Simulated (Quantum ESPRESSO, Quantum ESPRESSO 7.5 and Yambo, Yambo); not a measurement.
**A GW chain in Yambo: CsI (Pm-3m)**

How does a plane-wave GW calculation on CsI (Pm-3m) run from the first input to the gap?

Program: Quantum ESPRESSO 7.5 and Yambo 5.3.0. Level of theory: PBE and many-body steps on it, plane waves. Results are calculated unless marked as measured.

This is a report of a sequence of runs, with most program output left out.

**1. The structure**

The structure is cubic, space group Pm-3m (No. 221). The conventional cell has a = 4.567 Å, b = 4.567 Å, c = 4.567 Å, α = 90.00°, β = 90.00°, γ = 90.00°. Nearest to Cs lie 8 I at 3.95 Å. Nearest to I lie 8 Cs at 3.95 Å. Farther neighbours and most contacts between anions are not listed.

The cell and positions come from the Crystallography Open Database and are kept as given unless a step says otherwise. Spin-orbit coupling is left out unless a step names it.

**2. Ground state**

This step: Quantum ESPRESSO 7.5; DFT, PBE, plane waves, norm-conserving pseudopotentials.

The ground-state density comes first.

pw.in reads:

```
&control
  calculation = 'scf'
  prefix = 'x'
  outdir = 'o'
  pseudo_dir = 'pseudo'
/
&system
  ibrav = 0
  nat = 2
  ntyp = 2
  ecutwfc = 76.0
  nbnd = 22
  force_symmorphic = .true.
/
&electrons
  conv_thr = 1e-10
  electron_maxstep = 80
  mixing_beta = 0.5
/
ATOMIC_SPECIES
  Cs 132.91 Cs.upf
  I 126.9 I.upf
CELL_PARAMETERS angstrom
  4.5667000000 0.0000000000 0.0000000000
  0.0000000000 4.5667000000 0.0000000000
  0.0000000000 0.0000000000 4.5667000000
ATOMIC_POSITIONS crystal
  Cs 0.0000000000 0.0000000000 0.0000000000
  I 0.5000000000 0.5000000000 0.5000000000
K_POINTS automatic
  4 4 4 0 0 0
```

Command:

```console
OMP_NUM_THREADS=1 mpirun -n 4 pw.x -nk 4 -in pw.in > pw.out
```

It took 7.7 s on 4 MPI ranks of Arm Neoverse V1, shared host; peak memory 0.33 GiB.

This step gave:

| Quantity | Value |
| --- | --- |
| total energy | -9147.2318 eV |
| gap | 3.887 eV |
| k of the valence top | 0, -0.5, -0.5 |
| k of the conduction bottom | 0, 0, 0 |
| least direct gap | 3.973 eV |

The gap is indirect, with the least direct gap 0.09 eV higher.

**3. Bands along the symmetry lines**

Levels along a band path, at the cheap level, show where the edges lie and whether the meshes to come will hold them.

pw.in reads:

```
&control
  calculation = 'bands'
  prefix = 'x'
  outdir = 'o'
  pseudo_dir = 'pseudo'
/
&system
  ibrav = 0
  nat = 2
  ntyp = 2
  ecutwfc = 76.0
  nbnd = 23
  force_symmorphic = .true.
/
&electrons
  conv_thr = 1e-9
  electron_maxstep = 80
  diago_full_acc = .true.
  diago_thr_init = 5e-6
/
ATOMIC_SPECIES
  Cs 132.91 Cs.upf
  I 126.9 I.upf
CELL_PARAMETERS angstrom
  4.5667000000 0.0000000000 0.0000000000
  0.0000000000 4.5667000000 0.0000000000
  0.0000000000 0.0000000000 4.5667000000
ATOMIC_POSITIONS crystal
  Cs 0.0000000000 0.0000000000 0.0000000000
  I 0.5000000000 0.5000000000 0.5000000000
K_POINTS crystal
  50
  0.00000000 0.00000000 0.00000000 1
  0.00000000 0.06250000 0.00000000 1
  0.00000000 0.12500000 0.00000000 1
  0.00000000 0.18750000 0.00000000 1
  0.00000000 0.25000000 0.00000000 1
  0.00000000 0.31250000 0.00000000 1
  0.00000000 0.37500000 0.00000000 1
  0.00000000 0.43750000 0.00000000 1
  0.00000000 0.50000000 0.00000000 1
  0.06250000 0.50000000 0.00000000 1
  0.12500000 0.50000000 0.00000000 1
  0.18750000 0.50000000 0.00000000 1
  0.25000000 0.50000000 0.00000000 1
  0.31250000 0.50000000 0.00000000 1
  0.37500000 0.50000000 0.00000000 1
  0.43750000 0.50000000 0.00000000 1
  0.50000000 0.50000000 0.00000000 1
  0.43750000 0.43750000 0.00000000 1
  0.37500000 0.37500000 0.00000000 1
  0.31250000 0.31250000 0.00000000 1
  0.25000000 0.25000000 0.00000000 1
  0.18750000 0.18750000 0.00000000 1
  0.12500000 0.12500000 0.00000000 1
  0.06250000 0.06250000 0.00000000 1
  0.00000000 0.00000000 0.00000000 1
  0.06250000 0.06250000 0.06250000 1
  0.12500000 0.12500000 0.12500000 1
  0.18750000 0.18750000 0.18750000 1
  0.25000000 0.25000000 0.25000000 1
  0.31250000 0.31250000 0.31250000 1
  0.37500000 0.37500000 0.37500000 1
  0.43750000 0.43750000 0.43750000 1
  0.50000000 0.50000000 0.50000000 1
  0.43750000 0.50000000 0.43750000 1
  0.37500000 0.50000000 0.37500000 1
  0.31250000 0.50000000 0.31250000 1
  0.25000000 0.50000000 0.25000000 1
  0.18750000 0.50000000 0.18750000 1
  0.12500000 0.50000000 0.12500000 1
  0.06250000 0.50000000 0.06250000 1
  0.00000000 0.50000000 0.00000000 1
  0.50000000 0.50000000 0.50000000 1
  0.50000000 0.50000000 0.43750000 1
  0.50000000 0.50000000 0.37500000 1
  0.50000000 0.50000000 0.31250000 1
  0.50000000 0.50000000 0.25000000 1
  0.50000000 0.50000000 0.18750000 1
  0.50000000 0.50000000 0.12500000 1
  0.50000000 0.50000000 0.06250000 1
  0.50000000 0.50000000 0.00000000 1
```

Wall time 10 s (4 MPI ranks); peak memory 0.3 GiB; 41 s of CPU time.

Numbers from this step:

| Property | Result |
| --- | --- |
| gap | 3.887 eV |
| k of the valence top | 0.5, 0.5, 0 |
| k of the conduction bottom | 0, 0, 0 |
| least direct gap | 3.973 eV |

The gap is 3.887 eV, as in the run before at this level.

The electronic bands at the labelled points (eV, zero at the top of the highest filled band):

| point | band 14 | band 15 | band 16 | band 17 | band 18 | band 19 | band 20 | band 21 |
| --- | --- | --- | --- | --- | --- | --- | --- | --- |
| Γ | -7.08 | -0.09 | -0.09 | -0.09 | 3.89 | 4.21 | 4.21 | 7.80 |
| halfway | -7.04 | -0.93 | -0.16 | -0.16 | 4.57 | 5.01 | 5.45 | 7.68 |
| X | -7.01 | -1.55 | -0.24 | -0.24 | 5.22 | 6.50 | 6.74 | 6.76 |
| halfway | -6.99 | -1.21 | -0.58 | -0.12 | 4.97 | 5.54 | 6.79 | 6.85 |
| M | -6.97 | -0.85 | -0.85 | 0.00 | 4.27 | 4.94 | 6.13 | 6.13 |
| halfway | -7.02 | -0.94 | -0.55 | -0.14 | 5.03 | 5.25 | 6.09 | 6.77 |
| Γ | -7.08 | -0.09 | -0.09 | -0.09 | 3.89 | 4.21 | 4.21 | 7.80 |
| halfway | -7.14 | -0.72 | -0.69 | -0.69 | 5.99 | 5.99 | 6.21 | 6.30 |
| R | -7.33 | -1.29 | -1.29 | -1.29 | 7.20 | 7.20 | 7.20 | 7.87 |
| halfway | -7.17 | -1.13 | -0.83 | -0.48 | 5.52 | 5.85 | 5.98 | 7.36 |
| X | -7.01 | -1.55 | -0.24 | -0.24 | 5.22 | 6.50 | 6.74 | 6.76 |
| jump to R | -7.33 | -1.29 | -1.29 | -1.29 | 7.20 | 7.20 | 7.20 | 7.87 |
| halfway | -7.16 | -1.08 | -1.08 | -0.74 | 5.38 | 6.39 | 6.45 | 6.45 |
| M | -6.97 | -0.85 | -0.85 | 0.00 | 4.27 | 4.94 | 6.13 | 6.13 |

**4. Empty states on the mesh, 4×4×4 mesh, 414 bands**

The sums over transitions need many empty states on a uniform mesh; this step solves for them.

pw.in reads:

```
&control
  calculation = 'nscf'
  prefix = 'x'
  outdir = 'o'
  pseudo_dir = 'pseudo'
/
&system
  ibrav = 0
  nat = 2
  ntyp = 2
  ecutwfc = 76.0
  nbnd = 414
  force_symmorphic = .true.
/
&electrons
  conv_thr = 1e-9
  electron_maxstep = 80
  diago_full_acc = .true.
  diago_thr_init = 5e-6
/
ATOMIC_SPECIES
  Cs 132.91 Cs.upf
  I 126.9 I.upf
CELL_PARAMETERS angstrom
  4.5667000000 0.0000000000 0.0000000000
  0.0000000000 4.5667000000 0.0000000000
  0.0000000000 0.0000000000 4.5667000000
ATOMIC_POSITIONS crystal
  Cs 0.0000000000 0.0000000000 0.0000000000
  I 0.5000000000 0.5000000000 0.5000000000
K_POINTS automatic
  4 4 4 0 0 0
```

Elapsed: 2.6 min, on 4 MPI ranks; peak memory 1.3 GiB.

Numbers from this step:

- gap: 3.887 eV
- k of the valence top: 0, -0.5, -0.5
- k of the conduction bottom: 0, 0, 0
- least direct gap: 3.973 eV
- k points computed: 10
- lowest point of the top converged band, above the valence top: 140.7571 eV

On this mesh the gap is 3.887 eV.

**5. Conversion and set-up**

This step: Yambo 5.3.0; conversion and set-up on PBE, plane waves, norm-conserving pseudopotentials.

The states are converted to the many-body program's format and the q mesh is built.

Command:

```console
(cd o/x.save; p2y > p2y.log; mv SAVE ../..); yambo > setup.log
```

**6. Screening and self-energy, 4×4×4 mesh, 179 bands, screening to 156.5 eV**

Now the one-shot GW correction: screening in the RPA, then the self-energy of the levels asked for.

This step: G0W0 on PBE, plane waves, norm-conserving pseudopotentials.

gw2.in reads:

```
HF_and_locXC
gw0
dyson
ppa
em1d
rim_cut
RandQpts= 1000000
RandGvec= 1 RL
EXXRLvcs= 76 Ry
VXCRLvcs= 304 Ry
Chimod= "HARTREE"
% BndsRnXp
 1 | 179 |
%
NGsBlkXp= 11.5 Ry
% LongDrXp
 1 | 1 | 1 |
%
% GbndRnge
 1 | 179 |
%
DysSolver= "n"
ExtendOut
PPAPntXp= 27.21138 eV
% QPkrange
 6 | 6 | 16 | 19 |
 1 | 1 | 16 | 19 |
%
```

Command:

```console
OMP_NUM_THREADS=1 mpirun -n 4 yambo -F gw2.in -J gw2 -C gw2 > gw2.log
```

This step gave:

- G0W0 gap on the points computed: 5.676 eV
- starting gap on the mesh: 3.887 eV
- k of the valence top: 0, -0.5, -0.5
- k of the conduction bottom: 0, 0, 0
- least direct G0W0 gap on the computed points: 5.776 eV
- Z at the valence top: 0.8177
- Z at the conduction bottom: 0.8558

The gap on the mesh goes from 3.89 eV to 5.68 eV, a correction of +1.79 eV.

Limits: finite bands, cutoff and mesh; no spin-orbit coupling. v1 is the top filled band, c1 the lowest empty one. Levels before and after the correction, in eV, zero at the valence-band top of each column:

|  | conduction bottom | valence top |
| --- | --- | --- |
| Kohn-Sham | 3.89 | 0.00 |
| G0W0 | 5.68 | 0.00 |

|  | level | energy (eV) |
| --- | --- | --- |
| Kohn-Sham | Γ v2-v1 | -0.085 |
| Kohn-Sham | Γ c1 | 3.887 |
| Kohn-Sham | Γ c2 | 4.208 |
| Kohn-Sham | (0 -0.5 -0.5) v2 | -0.852 |
| Kohn-Sham | (0 -0.5 -0.5) v1 | 0.000 |
| Kohn-Sham | (0 -0.5 -0.5) c1 | 4.270 |
| Kohn-Sham | (0 -0.5 -0.5) c2 | 4.944 |
| G0W0 | Γ v2-v1 | -0.100 |
| G0W0 | Γ c1 | 5.676 |
| G0W0 | Γ c2 | 6.064 |
| G0W0 | (0 -0.5 -0.5) v2 | -0.999 |
| G0W0 | (0 -0.5 -0.5) v1 | 0.000 |
| G0W0 | (0 -0.5 -0.5) c1 | 6.102 |
| G0W0 | (0 -0.5 -0.5) c2 | 6.904 |

**7. Where the time went**

Times are wall times on the hardware named with each run, good to a factor of about two.

| step | time | memory (GiB) |
| --- | --- | --- |
| ground state | 7.7 s | 0.33 |
| bands along the symmetry lines | 10 s | 0.3 |
| empty states on the mesh | 2.6 min | 1.3 |

**8. Summary of results**

```yaml
pbe_gap: 3.89 eV, indirect
g0w0_gap_on_the_mesh: 5.68 eV
gw_settings: 4×4×4 mesh, 179 bands, screening to 156.5 eV, Godby-Needs plasmon pole
known_limits: not at the basis limit; no spin-orbit coupling
```

G0W0 moves the gap on the mesh from 3.89 eV to 5.68 eV (+1.79 eV), with Z of 0.82 and 0.86 at the edges. Only 2 of the mesh's irreducible points were corrected, so a valley elsewhere could overtake. The dearest step here is «screening and self-energy». Bands and cutoff are finite, so the gap is not at the basis limit. The miss can reach some tenths of an eV and take either sign; the mesh is an error of its own. In the G0W0 run levels were corrected at 2 k points alone, so a gap called «on the mesh» is the least over those, and an edge elsewhere would be missed. The many-body steps are scalar-relativistic: spin-orbit coupling is not in them.

[Paths, hosts, dates, memory and timing lines, banners, echoed tables and standing remarks are left out of the program output.]

[Logs are printed without paths, hosts, clocks, repeated set-up lines and the standing remarks that a program may print on its own settings, such as how far it seeks lower states.]

[Runs of the session that timed out or met a known fault of the program may be left out.]

[Hosts, paths, dates, database ids (printed as entryN), source tags and the programs' standing remarks are cut or masked in the printed files.]
